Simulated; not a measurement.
# CsBr (Pm-3m): V_Cs, q = 0, part 2 of 2

One charge state (0) of a vacancy in CsBr (Pm-3m), run in a cell of 54 host atoms with 1 Cs taken out.

Plane-wave PAW DFT, PBEsol; relaxation and single points of a defect supercell.

So far: Set-up; Relaxation, PBEsol; Relaxation.

### 4. Single point

Level of this step: plane-wave PAW DFT, PBEsol; single point of a neutral defect supercell on the structure relaxed with PBEsol; PAW set soft_1.

The relaxed structure is kept and the sampling changed to a 2×2×2 shifted mesh. This run also reports how far each state near the gap is spread, and the spin density at the nuclei.

The sampling is now a 2×2×2 shifted mesh.

File q0_M1.point/input.yaml:

```yaml
crystal:
  checkpoint: "../q0_M1.relax_smeared.run"
  host: checkpoint
basis:
  ecutwfc: 420
  xc_grid: 2
hamiltonian:
  xc: pbesol
  pseudopotentials: { kind: paw, paw: { folder: soft_1 }, xc_functional: pbe }
kpoints:
  mp_grid: { grid: [2, 2, 2], shift: [0.5, 0.5, 0.5] }
magnetization:
  spin_polarized: true
  initial_magnetization: 1
  spin_locking: { lock_magnetization: hard }
scf:
  occupations: { method: fermi_dirac, width: 0.01 }
  max_iter: 100
output:
  forces: true
  eigenvalues: true
  charged_corrections:
    epsilon: 2.98
    static_epsilon: 12.13
    defect_position: [0.666667, 0.666667, 0.666667]
  eigenstates: { localisation: true }
  populations: true
  efg: {}
checkpoint:
  read: "../q0_M1.relax_smeared.run"
  write: "../q0_M1.point.run"
  compress: false
  write_wavefunctions: false
  write_every: 100000
```

Command:

```sh
> dft run input.yaml --threads 4 --pin off --max-ram 15073MiB --backend cpu --events-out ev --progress --plain --runs-dir out
```

Numbers of over 12 decimals in the logs are rounded to 6 here.

Output:

```text
[...]
crystal.checkpoint: the structure is that of <dir>, a `relax` run, at its step 4: its result, under pbesol at a charge of 0 e; 53 atoms read, 0 with a starting moment; crystal.structure_sha256 for this input is
Cs: output.efg is read without spin–orbit coupling, which moves field gradients at and beside such atoms by some per cent and up to a factor of two; PAW files take it under magnetization.noncollinear and magnetization.spin_orbit
[...]
Crystal: 53 atoms, lattice volume = 2061.928 Å³
Basis set: ecut = 420 eV, 40339 PW (Γ), exchange–correlation on 180×180×180 points (8 copies of the dense FFT grid, shifted against one another)
Bands: 265, of which v1, the nominal top of the filled ones, is band 212 counted from 1 (211 counted from 0)
Symmetry: 1 space group operations
[...]
k-points: 4 of 8 (time reversal used)
[...]
SCF iter   9: F=-219210.888372 eV  HF=-219210.888372 eV  |F-HF|=2.33e-8  |Δ(HF+E_count)|=   1.44e-8  Δρ=6.78e-7 (↑4.93e-7 ↓6.78e-7)  dr2=1.73e-8  dr2_m=3.82e-9  M=1.000 μB ∫|m|=1.016 μB  ethr=2.36e-11  ⟨swp⟩=6.6  Hψ=6794  notcnv=0
SCF 1 converged in 9 iterations: F = -219210.888372 eV  dr2 = 1.73e-8
[...]
SCF converged after 9 iterations
Stability checked in part: among states of this total moment the steps that led to this state did not find it unstable. No probe was made; neither looks for a lower state of another moment (fixed_total_moment; see scf.lower_state_search)
Magnetization: 1.0000 μB (212.0000 up, 211.0000 down)
Absolute magnetization: 1.0107 μB (∫|ρ↑−ρ↓|, with the PAW one-centre terms)
[...]
Per-site moments (μB) at R_I (Å): [(0.000906908, 1.472300), (0.015910, 1.506198), (0.000933938, 1.471590), [... 50 left out ...]
Free energy (F): -219210.888372 eV
[...]
Internal energy: -219210.867924 eV  (E = F + TS)
E sigma→0 (E₀):  -219210.878148 eV
Entropy (-TS):   -0.020448 eV (-0.386 meV/atom)
Fermi energy:    2.962680 (↑ 5.473961, ↓ 2.962680) eV
[...]
--- Forces (eV/Å), atoms counted from 1 ---
  atom   1  Cs    -0.00235462    -0.00307895    -0.00381393
  atom   2  Br     0.00219724     0.00033557    -0.00213429
  [... 25 atoms left out ...]
  atom  28  Br    -0.01208380    -0.00812701    -0.00620007
  [... 1 atom left out ...]
  atom  30  Br    -0.00902288    -0.00594628     0.00337222
  [... 3 atoms left out ...]
  atom  34  Br    -0.00816309     0.00474903    -0.00731072
  atom  35  Cs     0.00232139     0.00345432    -0.00091620
  atom  36  Br    -0.00551467     0.00500474     0.00453072
  [... 9 atoms left out ...]
  atom  46  Br     0.00414421    -0.00859647    -0.00744617
  atom  47  Cs     0.00142036     0.00602266    -0.00442639
  atom  48  Br     0.00363326    -0.00605222     0.00676251
  [... 3 atoms left out ...]
  atom  52  Br     0.00762445     0.00423143    -0.00614970
  atom  53  Br     0.00745783     0.00837962     0.01135080
  max |Σ_I F_I| component: 1.43e-5 eV/Å
--- PAW observables at the nuclei: V_zz in 10²¹ V/m², potentials from the cell's mean, atoms counted from 1 ---
  [... 54 lines on atoms farther from the defect left out ...]
  atom  28  Br V_zz =    -0.840496   η = 0.0323   by run symmetry: allowed
            electrostatic potential = -4907.830434 V   contact ρ = 300928.183975 e/Å³   contact ρ_s (e/Å³): all electrons -0.022755, valence -0.031621
  [... 2 lines on atoms farther from the defect left out ...]
  atom  30  Br V_zz =    -0.969260   η = 0.0514   by run symmetry: allowed
[...]
atom  34  Br V_zz =    -0.828597   η = 0.0382   by run symmetry: allowed
[...]
atom  35  Cs V_zz =    -2.009927   η = 0.0136   by run symmetry: allowed
[...]
atom  36  Br V_zz =    -0.889741   η = 0.0556   by run symmetry: allowed
[...]
atom  46  Br V_zz =    -0.716116   η = 0.0758   by run symmetry: allowed
[...]
atom  47  Cs V_zz =    -2.021081   η = 0.0195   by run symmetry: allowed
[...]
atom  48  Br V_zz =    -0.864563   η = 0.0490   by run symmetry: allowed
[...]
atom  52  Br V_zz =    -0.712165   η = 0.1214   by run symmetry: allowed
[...]
atom  53  Br V_zz =    -0.797549   η = 0.0097   by run symmetry: allowed
[...]
--- Band table (eV; the first three rows and the last of 8) ---
[...]
[... further k-points left out ...]
--- Löwdin populations: 53 sites ---
  site symbol       q [e]    m [muB]
     0     Cs      8.2470     0.0003
     1     Br      7.6561     0.0172
  [... 25 atoms left out ...]
    27     Br      7.6357     0.0556
  [... 1 atom left out ...]
    29     Br      7.6367     0.0541
  [... 3 atoms left out ...]
    33     Br      7.6351     0.0564
    34     Cs      8.2405     0.0002
    35     Br      7.6352     0.0563
  [... 9 atoms left out ...]
    45     Br      7.6335     0.0586
    46     Cs      8.2406     0.0002
    47     Br      7.6354     0.0560
  [... 3 atoms left out ...]
    51     Br      7.6337     0.0584
    52     Br      7.6353     0.0562
  spilling = 0.005289 (of n_electrons = 423.000000)
```

Run time: 7.2 min. Hardware: 4 threads of Arm Neoverse V1, shared host; peak memory 9.8 GiB.

Under PBEsol at a 2×2×2 shifted mesh the largest force component on this structure is 0.01 eV/Å.

States next to the filling edge at the first k-point, on the run's own zero (eigenstates.tsv). The participation number counts the atoms that a state is spread over, of 53; bands count from 0.

| spin | band | energy (eV) | occupation | participation | largest share on | share |
| --- | --- | --- | --- | --- | --- | --- |
| down | 206 | 2.917 | 0.99 | 10.6 | Br28 | 0.18 |
| down | 207 | 2.920 | 0.99 | 16.3 | Br48 | 0.10 |
| down | 208 | 2.921 | 0.98 | 16.1 | Br36 | 0.12 |
| down | 209 | 2.948 | 0.82 | 18.0 | Br52 | 0.08 |
| down | 210 | 2.958 | 0.61 | 27.1 | Br46 | 0.05 |
| down | 211 | 2.958 | 0.61 | 27.0 | Br52 | 0.05 |
| down | 212 | 8.016 | 0.00 | 52.9 | Cs1 | 0.02 |
| down | 213 | 8.162 | 0.00 | 43.5 | Cs1 | 0.03 |
| down | 214 | 8.162 | 0.00 | 43.5 | Cs1 | 0.03 |
| down | 215 | 8.458 | 0.00 | 39.3 | Cs15 | 0.04 |
| down | 216 | 8.475 | 0.00 | 40.0 | Cs43 | 0.05 |
| up | 206 | 2.878 | 1.00 | 14.0 | Br28 | 0.14 |
| up | 207 | 2.886 | 1.00 | 18.4 | Br24 | 0.08 |
| up | 208 | 2.886 | 1.00 | 18.4 | Br48 | 0.09 |
| up | 209 | 2.907 | 1.00 | 20.7 | Br36 | 0.07 |
| up | 210 | 2.929 | 1.00 | 28.8 | Br12 | 0.05 |
| up | 211 | 2.929 | 1.00 | 28.8 | Br44 | 0.05 |
| up | 212 | 8.011 | 0.00 | 52.9 | Cs1 | 0.02 |
| up | 213 | 8.160 | 0.00 | 43.5 | Cs1 | 0.03 |
| up | 214 | 8.160 | 0.00 | 43.5 | Cs1 | 0.03 |
| up | 215 | 8.457 | 0.00 | 39.3 | Cs15 | 0.04 |
| up | 216 | 8.473 | 0.00 | 40.0 | Cs43 | 0.05 |

Valence electrons by atom (Löwdin), nearest atoms first, with the excess over far atoms of the same element, which can also hold differences between inequivalent host sites (the log counts sites from 0):

```csv
atom,distance from the centre (Å),electrons,excess
Br46,3.79,7.634,-0.015
Br28,3.80,7.636,-0.013
Br48,3.80,7.635,-0.013
Br53,3.80,7.635,-0.013
Br52,3.80,7.634,-0.015
Br30,3.80,7.637,-0.012
Br34,3.81,7.635,-0.013
Br36,3.81,7.635,-0.013
```

The largest moments in the atoms' spheres: Br46 0.05, Br52 0.05, Br34 0.05, Br36 0.05, Br53 0.05, Br48 0.05 μB.

Contact couplings A = (2/3) μ0 ge μB gN μN ρs / (2S h), for each element's most abundant magnetic isotope:

```
atom  isotope  distance from the centre (Å)  contact spin density (e/Å³)  A (MHz)
Br46     79Br                          3.79                      -0.0241     -4.0
Br52     79Br                          3.80                      -0.0239     -4.0
Br34     79Br                          3.81                      -0.0232     -3.9
Br36     79Br                          3.81                      -0.0232     -3.9
Br48     79Br                          3.80                      -0.0230     -3.8
Br53     79Br                          3.80                      -0.0230     -3.8
Br28     79Br                          3.80                      -0.0228     -3.8
Br30     79Br                          3.80                      -0.0222     -3.7
Br40     79Br                          7.03                      -0.0158     -2.6
Br10     79Br                          7.03                      -0.0153     -2.6
```

From the caveats of place-levels on the PBEsol run of this state at a 2×2×2 shifted mesh, each cut to its opening words:

- charge 0 (1 μB): its alignment with the host at atomic sites is doubtful: the mean over the far sites moves by +0.0583 eV from their farther parts to their nearer, more than [...]

### 5. What came out

| Quantity | Value |
| --- | --- |
| charge | 0 |
| total moment | 1.00 μB, locked in the input |
| energy gained in the first finished relaxation of this state as set up | 0.27 eV, from the randomly displaced start |
| largest displacement from the ideal sites | 0.19 Å |
| atoms nearest to the centre | Br 3.79, Br 3.80, Br 3.80, Br 3.80, Br 3.80, Br 3.80, Br 3.81, Br 3.81 Å |
| states at the filling edge | filled in part |
| largest moment in an atom's sphere | 0.05 μB on Br46; 7 others come within a tenth of that |

At charge 0 the cell relaxes by 0.27 eV from its start (a figure that depends in part on that start) in its first finished relaxation; after the last one (PBEsol) atoms stand up to 0.19 Å from the ideal sites. place-levels (PBEsol) holds charge 0 at 1 μB, and puts (+1/0) at 0.00 eV (with band filling) and (0/−1) at 0.07 eV above the valence top, with a gap of 4.45 eV. The energy fell by 0.270 eV from the randomly displaced start; against the sites as typed, Cs35 ends farthest off, by 0.19 Å, once the mean shift is taken out. Under PBEsol at a 2×2×2 shifted mesh, some levels at the filling edge are filled in part, under a smearing of 0.01 eV. Under PBEsol the spin or a carrier reads as spread out; as far as it is, those hyperfine couplings shrink as the cell grows and aren't those of a centre alone. Fixed occupations did not converge here, and a width of 0.01 eV did. Limits: PBEsol makes the gap too small and tends to spread out bound carriers; spin–orbit coupling, which can matter with heavy atoms, is left out.

[Logs are printed without paths, hosts, clocks, repeated set-up lines and the standing remarks that a program may print on its own settings, such as how far it seeks lower states.]

[Hosts, paths, dates, database ids (printed as entryN), source tags and the programs' standing remarks are cut or masked in the printed files.]

[A defect's name tells the site on which it was built; relaxed atoms can leave that site.]

[For some hosts the program warned that the k-mesh of the response run may be too coarse for force constants and the static dielectric constant; such warnings are not shown here.]
